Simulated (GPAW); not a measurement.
# TiTe2: what the settings do to the optical spectrum

How far do the settings move the optical read-outs of TiTe2?

Program: GPAW 26.7.0. Level of theory: DFT, PBE, plane-wave PAW (GPAW data sets), scalar-relativistic, RPA, optical limit. Results are calculated unless marked as measured.

**1. Starting point**

It takes space group P-3m1 (No. 164, trigonal). The conventional cell has a = 3.777 Å, b = 3.777 Å, c = 6.498 Å, α = 90.00°, β = 90.00°, γ = 120.00°. Nearest to Te lie 3 Ti at 2.77 Å. Ti has 6 Te at 2.77 Å nearest. Farther neighbours and most contacts between anions are not listed.

**2. Ground state**

First the ground state: is it a metal or has it a gap?

This step: DFT, PBE, plane-wave PAW (GPAW data sets), scalar-relativistic, ground state (GPAW 26.7.0).

Contents of gs.py:

```python
from ase import Atoms
from ase.dft.bandgap import bandgap
from gpaw import GPAW, PW, FermiDirac

atoms = Atoms(['Te', 'Te', 'Ti'],
              cell=[[3.777000000004, 0.000000000000, 0.000000000000],
                    [-1.888500000002, 3.270977950097, 0.000000000000],
                    [0.000000000000, 0.000000000000, 6.498000000000]],
              scaled_positions=[[0.333333333333, 0.666666666667, 0.737200000000],
                                [0.666666666667, 0.333333333333, 0.262800000000],
                                [0.000000000000, 0.000000000000, 0.000000000000]],
              pbc=[True, True, True])
atoms.calc = GPAW(mode=PW(450), xc='PBE', kpts={'size': (7, 7, 4), 'gamma': True},
                  occupations=FermiDirac(0.05), maxiter=150, txt='gs.txt')
print('energy (eV)', atoms.get_potential_energy())
print('Fermi level (eV)', atoms.calc.get_fermi_level())
print('valence electrons', atoms.calc.get_number_of_electrons())
print('gap (eV)', bandgap(atoms.calc, output=None)[0])
print('direct gap (eV)', bandgap(atoms.calc, direct=True, output=None)[0])
atoms.calc.write('gs.gpw')
```

Started as:

```sh
> OMP_NUM_THREADS=1 python gs.py
```

Numbers of over 12 decimals in the logs are rounded to 6 here.

The log of the run:

```text
__  _  _
 | _ |_)|_||  |
 |__||  | ||/\| - 26.7.0

Versions:
  Python: 3.12.14
  ASE:    3.29.0
  Numpy:  2.5.5
  Scipy:  1.18.1
  Libxc:  7.0.0

Input parameters:
  mode=PW(ecut=450.000000),
  kpts=MonkhorstPack(size=(7, 7, 4), gamma=True),
  maxiter=150,
  occupations=Occupations(name='fermi-dirac', width=0.05, fixmagmom=False),
  xc=XC(name='PBE')

Diagonalizing LCAO Hamiltonian
Converting LCAO to pw mode

[...]
| band index |      eig [eV] | occ [0-2] |
|          0 |       -50.816 |     2.000 |
|          1 |       -27.078 |     2.000 |
|          2 |       -27.078 |     2.000 |
[...]
|         16 |         9.719 |     0.000 |
|        ... |               |           |
|         18 |        12.600 |     0.000 |

No gap
No difference between direct/indirect transitions

--- standard output ---
energy (eV) -15.146091
Fermi level (eV) 6.634265
valence electrons 24.0
gap (eV) 0.0
direct gap (eV) 0.0
[key lines of the parts left out:]
Converged in 11 steps
Free energy:     -15.151430
dipole moment: (-6.004331, -10.399806, -20.659859)  # |e|*Ang
```

The job ended after 13 s (1 thread of Arm Neoverse V2, shared host; peak memory 0.16 GiB).

This step gave:

```
energy       : -15.15 eV
Fermi energy : 6.634 eV
electrons    : 24
```

There are states at the Fermi level within the smearing, so the occupations stay smeared and the carriers get a Drude term.

**3. Bands for the response**

The response needs many more empty bands than the density does.

This step: DFT, PBE, plane-wave PAW (GPAW data sets), scalar-relativistic, bands at fixed density (GPAW 26.7.0).

Contents of nscf.py:

```python
from ase.dft.bandgap import bandgap
from gpaw import GPAW, FermiDirac

calc = GPAW('gs.gpw').fixed_density(kpts={'size': (14, 14, 8), 'gamma': True}, nbands=57, convergence={'bands': 51},
                                    occupations=FermiDirac(0.05), txt='nscf.txt')
print('gap (eV)', bandgap(calc, output=None)[0])
print('direct gap (eV)', bandgap(calc, direct=True, output=None)[0])
print('top band over the Fermi level (eV)', min(calc.get_eigenvalues(kpt=k)[50] for k in range(len(calc.get_ibz_k_points()))) - calc.get_fermi_level())
calc.write('full.gpw', mode='all')
```

Started as:

```sh
> OMP_NUM_THREADS=1 python nscf.py
```

The log of the run:

```text
Diagonalizing LCAO Hamiltonian
Converting LCAO to pw mode
convergence criteria:
- Maximum integral of absolute [eigenst]ate change: 4e-08 eV^2 / valence electron
maximum number of iterations: 150

SCF iterations
|iter     |      energy | eigst |  dens |
|iter:   1||             | +3.56 |       |
|iter:   2||             | +2.29 |       |
|iter:   3||             | +1.30 |       |
[...]
|iter:  13||             | -6.51 |       |
|iter:  14||             | -7.03 |       |
|iter:  15||             | -7.42c|       |
SCF steps: 15
  __  _  _
 | _ |_)|_||  |
 |__||  | ||/\| - 26.7.0

Versions:
  Python: 3.12.14
  ASE:    3.29.0
  Numpy:  2.5.5
  Scipy:  1.18.1
  Libxc:  7.0.0

Input parameters:
  mode=PW(ecut=450.000000),
  convergence={'bands': 51},
  gpts=array([20, 20, 32]),
  kpts=MonkhorstPack(size=(14, 14, 8), gamma=True),
  maxiter=150,
  nbands=57,
  occupations=Occupations(name='fermi-dirac', width=0.05, fixmagmom=False),
  parallel={},
  xc=XC(name='PBE')

--- standard output ---
gap (eV) 0.0
direct gap (eV) 0.0
top band over the Fermi level (eV) 26.367556
```

It took 4.5 min on 1 thread; peak memory 0.48 GiB.

**4. Dielectric function, RPA**

Local fields let the induced charge screen the field inside the cell, which as a rule lowers ε, most along directions where the density is uneven.

This step: DFT, PBE, plane-wave PAW (GPAW data sets), scalar-relativistic, RPA, optical limit (GPAW 26.7.0).

Contents of df.py:

```python
from gpaw.response.df import DielectricFunction

df = DielectricFunction('full.gpw', frequencies={'type': 'nonlinear', 'domega0': 0.03, 'omega2': 8},
                        ecut=50,
                        eta=0.15,
                        nbands=51,
                        rate=0.05,
                        txt='df.txt')
for direction in ['x', 'z']:
    df.get_dielectric_function(xc='RPA', direction=direction, filename=f'df_{direction}.csv')
```

Started as:

```sh
> OMP_NUM_THREADS=1 python df.py
```

The log of the run:

```text
Using integrator: PointIntegrator
NonLinearFrequencyDescriptor(from 0.000 to 89.957 eV, 531 points)
Nonperiodic BCs:  [False False False]
Using integrator: PointIntegrator
NonLinearFrequencyDescriptor(from 0.000 to 89.957 eV, 531 points)
Nonperiodic BCs:  [False False False]
Using integrator: PointIntegrator

Calculating chi0 body with:
    Ground state adapter containing:
    Number of spins: 1
    Number of kpoints: 1568
    Number of irreducible kpoints: 168
    Number of completely occupied states: 9
    Number of partially occupied states: 13

[...]
Integral kind: spectral function wings

Calculating drude chi0 with:
    Number of frequency points:531
    Plasma frequency decay rate: 0.05 eV

    Ground state adapter containing:
    Number of spins: 1
    Number of kpoints: 1568
    Number of irreducible kpoints: 168
    Number of completely occupied states: 9
    Number of partially occupied states: 13

Symmetries of q_c:
    Direct symmetries (Uq -> q): 12
    Indirect symmetries (TUq -> q): 0
In total 12 allowed symmetries.

168 groups of equivalent kpoints. 89.285714% reduction.

Integral kind: intraband
Plasma frequency:
[[3.35+0.j 0.  -0.j 0.  +0.j]
 [0.  -0.j 3.35+0.j 0.  +0.j]
 [0.  +0.j 0.  +0.j 2.44-0.j]]
```

It took 48 s on 1 thread; peak memory 0.36 GiB.

Read-outs, printed or worked out from the files:

| Item | Value |
| --- | --- |
| centre of weight of the strongest loss peak in the window | 18.14 eV |

The Im ε has structure finer than the step of the table below, so its rows give means over 1 eV, whole bins alone (the curve runs from 0.305 to 26.3 eV). Peaks (eV: height): E ∥ x 0.7: 37.9; E ∥ z 2.7: 8.77, 3.8: 8.73, 6.8: 6.66.

Sum at mesh points, not converged in k. Im ε against photon energy; means over each step:

```tsv
photon energy (eV)	E ∥ x	E ∥ z
1	28.6	9.13
2	11.3	7.75
3	9.36	7.98
4	8.53	8.32
5	5.65	6.49
6	3.62	5.29
7	5.03	6.37
8	4.88	4.76
9	3.29	3.37
10	2.20	2.46
11	1.63	2.00
12	1.41	1.69
13	1.10	1.21
14	0.940	0.933
15	0.778	0.754
16	0.540	0.548
17	0.379	0.414
18	0.295	0.324
19	0.259	0.269
20	0.221	0.240
21	0.190	0.244
22	0.198	0.221
23	0.197	0.218
24	0.183	0.205
25	0.168	0.175
```

**5. Broadening, 0.5 eV**

Only the lines' width or shape changes, not the transitions.

Contents of df.py:

```python
from gpaw.response.df import DielectricFunction

df = DielectricFunction('full.gpw', frequencies={'type': 'nonlinear', 'domega0': 0.03, 'omega2': 8},
                        ecut=50,
                        eta=0.5,
                        nbands=51,
                        rate=0.05,
                        txt='df.txt')
for direction in ['x']:
    df.get_dielectric_function(xc='RPA', direction=direction, filename=f'df_{direction}.csv')
```

Started as:

```sh
> OMP_NUM_THREADS=1 python df.py
```

The log of the run:

```text
Using integrator: PointIntegrator
NonLinearFrequencyDescriptor(from 0.000 to 89.957 eV, 531 points)
Nonperiodic BCs:  [False False False]
Using integrator: PointIntegrator
NonLinearFrequencyDescriptor(from 0.000 to 89.957 eV, 531 points)
Nonperiodic BCs:  [False False False]
Using integrator: PointIntegrator

Calculating chi0 body with:
    Ground state adapter containing:
    Number of spins: 1
    Number of kpoints: 1568
    Number of irreducible kpoints: 168
    Number of completely occupied states: 9
    Number of partially occupied states: 13

[...]
Integral kind: spectral function wings

Calculating drude chi0 with:
    Number of frequency points:531
    Plasma frequency decay rate: 0.05 eV

    Ground state adapter containing:
    Number of spins: 1
    Number of kpoints: 1568
    Number of irreducible kpoints: 168
    Number of completely occupied states: 9
    Number of partially occupied states: 13

Symmetries of q_c:
    Direct symmetries (Uq -> q): 12
    Indirect symmetries (TUq -> q): 0
In total 12 allowed symmetries.

168 groups of equivalent kpoints. 89.285714% reduction.

Integral kind: intraband
Plasma frequency:
[[3.35+0.j 0.  -0.j 0.  +0.j]
 [0.  -0.j 3.35+0.j 0.  +0.j]
 [0.  +0.j 0.  +0.j 2.44-0.j]]
```

Wall time 46 s (1 thread); peak memory 0.36 GiB.

Read-outs, printed or worked out from the files:

| Quantity | Value |
| --- | --- |
| centre of weight of the strongest loss peak in the window | 18.16 eV |

The runs together. The Im ε by photon energy; read off at these points:

```tsv
photon energy (eV)	base run	broadening, 0.5 eV
0.50	33.1	24.0
0.75	37.9	21.4
1.00	30.9	19.9
1.50	14.0	14.1
2.00	10.9	10.9
2.50	9.39	9.53
3.00	9.56	8.86
3.50	8.93	8.30
4.00	8.56	7.74
4.50	7.27	6.75
5.00	5.52	5.57
5.50	4.26	4.59
6.00	3.51	4.04
6.50	3.90	4.16
7.00	5.01	4.67
7.50	5.94	4.94
8.00	4.89	4.45
8.50	3.54	3.71
9.00	3.46	3.24
9.50	2.71	2.74
10.00	2.20	2.29
10.50	1.85	1.97
11.00	1.60	1.73
11.50	1.46	1.57
12.00	1.48	1.45
12.50	1.24	1.30
13.00	1.08	1.16
13.50	1.06	1.07
14.00	0.916	0.970
14.50	0.868	0.886
15.00	0.803	0.799
15.50	0.622	0.684
16.00	0.546	0.588
16.50	0.447	0.501
17.00	0.367	0.432
17.50	0.350	0.386
18.00	0.295	0.342
18.50	0.255	0.309
19.00	0.266	0.293
19.50	0.253	0.275
20.00	0.220	0.251
20.50	0.188	0.229
21.00	0.189	0.220
21.50	0.197	0.217
22.00	0.194	0.215
22.50	0.200	0.213
23.00	0.200	0.209
23.50	0.188	0.201
24.00	0.184	0.194
24.50	0.181	0.187
25.00	0.170	0.177
25.50	0.149	0.165
26.00	0.140	0.156
```

The centre of weight of the strongest loss peak hardly moves (18.14 to 18.16 eV), at about the same cost with the bands' step included (this step alone took 46 s, against 48 s). The two runs hold different numbers of directions, so their times don't compare closely.

**6. Fewer bands**

Transitions reach only as high as the empty bands summed, and the bands left out also lower the static response.

df.py: that of step 5 with these lines changed.

```diff
@@ -4,4 +4,4 @@
                         ecut=50,
-                        eta=0.5,
-                        nbands=51,
+                        eta=0.15,
+                        nbands=25,
                         rate=0.05,
```

Started as:

```sh
> OMP_NUM_THREADS=1 python df.py
```

The log of the run:

```text
Using integrator: PointIntegrator
NonLinearFrequencyDescriptor(from 0.000 to 70.925 eV, 507 points)
Nonperiodic BCs:  [False False False]
Using integrator: PointIntegrator
NonLinearFrequencyDescriptor(from 0.000 to 70.925 eV, 507 points)
Nonperiodic BCs:  [False False False]
Using integrator: PointIntegrator

Calculating chi0 body with:
    Ground state adapter containing:
    Number of spins: 1
    Number of kpoints: 1568
    Number of irreducible kpoints: 168
    Number of completely occupied states: 9
    Number of partially occupied states: 13

[...]
Integral kind: spectral function wings

Calculating drude chi0 with:
    Number of frequency points:507
    Plasma frequency decay rate: 0.05 eV

    Ground state adapter containing:
    Number of spins: 1
    Number of kpoints: 1568
    Number of irreducible kpoints: 168
    Number of completely occupied states: 9
    Number of partially occupied states: 13

Symmetries of q_c:
    Direct symmetries (Uq -> q): 12
    Indirect symmetries (TUq -> q): 0
In total 12 allowed symmetries.

168 groups of equivalent kpoints. 89.285714% reduction.

Integral kind: intraband
Plasma frequency:
[[3.35+0.j 0.  -0.j 0.  +0.j]
 [0.  -0.j 3.35+0.j 0.  +0.j]
 [0.  +0.j 0.  +0.j 2.44-0.j]]
```

Wall time 24 s (1 thread); peak memory 0.35 GiB.

The runs together. Im ε against photon energy; read off at these points:

```tsv
photon energy (eV)	base run	fewer bands
0.7	37.7	37.6
1.0	30.9	30.9
2.0	10.9	10.9
3.0	9.56	9.51
4.0	8.56	8.54
5.0	5.52	5.53
6.0	3.51	3.51
7.0	5.01	4.99
8.0	4.89	4.91
9.0	3.46	3.50
10.0	2.20	2.29
11.0	1.60	1.71
12.0	1.48	-
13.0	1.08	-
14.0	0.916	-
15.0	0.803	-
16.0	0.546	-
17.0	0.367	-
18.0	0.295	-
19.0	0.266	-
20.0	0.220	-
21.0	0.189	-
22.0	0.194	-
23.0	0.200	-
24.0	0.184	-
25.0	0.170	-
26.0	0.140	-
```

The Im ε (base run) has a distinct peak at 0.748 eV. 

**7. Local-field cutoff, 100 eV**

Local fields come from the short-wavelength part of the response; the cutoff sets how many plane waves describe it.

Contents of df.py:

```python
from gpaw.response.df import DielectricFunction

df = DielectricFunction('full.gpw', frequencies={'type': 'nonlinear', 'domega0': 0.03, 'omega2': 8},
                        ecut=100,
                        eta=0.15,
                        nbands=51,
                        rate=0.05,
                        txt='df.txt')
for direction in ['z']:
    df.get_dielectric_function(xc='RPA', direction=direction, filename=f'df_{direction}.csv')
```

Started as:

```sh
> OMP_NUM_THREADS=1 python df.py
```

The log of the run:

```text
Using integrator: PointIntegrator
NonLinearFrequencyDescriptor(from 0.000 to 89.957 eV, 531 points)
Nonperiodic BCs:  [False False False]
Using integrator: PointIntegrator
NonLinearFrequencyDescriptor(from 0.000 to 89.957 eV, 531 points)
Nonperiodic BCs:  [False False False]
Using integrator: PointIntegrator

Calculating chi0 body with:
    Ground state adapter containing:
    Number of spins: 1
    Number of kpoints: 1568
    Number of irreducible kpoints: 168
    Number of completely occupied states: 9
    Number of partially occupied states: 13

[...]
Integral kind: spectral function wings

Calculating drude chi0 with:
    Number of frequency points:531
    Plasma frequency decay rate: 0.05 eV

    Ground state adapter containing:
    Number of spins: 1
    Number of kpoints: 1568
    Number of irreducible kpoints: 168
    Number of completely occupied states: 9
    Number of partially occupied states: 13

Symmetries of q_c:
    Direct symmetries (Uq -> q): 12
    Indirect symmetries (TUq -> q): 0
In total 12 allowed symmetries.

168 groups of equivalent kpoints. 89.285714% reduction.

Integral kind: intraband
Plasma frequency:
[[3.35+0.j 0.  -0.j 0.  +0.j]
 [0.  -0.j 3.35+0.j 0.  +0.j]
 [0.  +0.j 0.  +0.j 2.44-0.j]]
```

Wall time 59 s (1 thread); peak memory 0.97 GiB.

This step gave:

- centre of weight of the main loss peak, E along z: 18.21 eV

The Im ε has structure finer than the step of the table below, so its rows give means over 1 eV, whole bins alone (the curve runs from 0.305 to 26.3 eV). Peaks (eV: height): base run 2.7: 8.77, 3.8: 8.73, 6.8: 6.66; local-field cutoff, 100 eV 2.7: 8.73, 3.8: 8.56, 6.8: 6.55.

The runs together. Table of Im ε by photon energy; means over each step:

```tsv
photon energy (eV)	base run	local-field cutoff, 100 eV
1	9.13	9.16
2	7.75	7.80
3	7.98	7.94
4	8.32	8.14
5	6.49	6.39
6	5.29	5.23
7	6.37	6.28
8	4.76	4.75
9	3.37	3.36
10	2.46	2.46
11	2.00	2.01
12	1.69	1.70
13	1.21	1.22
14	0.933	0.938
15	0.754	0.756
16	0.548	0.551
17	0.414	0.416
18	0.324	0.325
19	0.269	0.270
20	0.240	0.239
21	0.244	0.244
22	0.221	0.220
23	0.218	0.218
24	0.205	0.205
25	0.175	0.175
```

**8. Outcome**

* centre of weight of the strongest loss peak in the window, first axis: 18.1 eV

What this shows: The centre of weight of the loss peak changes by under 1 % in “broadening, 0.5 eV”. The carriers' damping of 0.05 eV is typed, not computed; it shapes the response at the lowest energies. Spin-orbit coupling is left out although heavy atoms are present. The curves end at 26 eV, about where the summed bands run out. In this version of GPAW the matrix elements of the optical limit are incomplete, which can lower ε − 1 by up to a tenth where first-row anions or d states rule, and shift it by more in d metals. GPAW's carrier term has the form −ωp²/(ω + i·rate)², which damps like twice the rate and fails at low energy, so the curves leave the lowest energies out. In the base run the sum runs over mesh points 0.14 Å⁻¹ apart with no interpolation, so peaks are partly noise of the mesh, and the Drude plasma energy, a sum over the Fermi surface, isn't converged.

[Machine, clock and banner lines and Python warnings are left out of the logs.]

[Logs are printed without paths, hosts, clocks, repeated set-up lines and the standing remarks that a program may print on its own settings, such as how far it seeks lower states.]

[Hosts, paths, dates, database ids (printed as entryN), source tags and the programs' standing remarks are cut or masked in the printed files.]
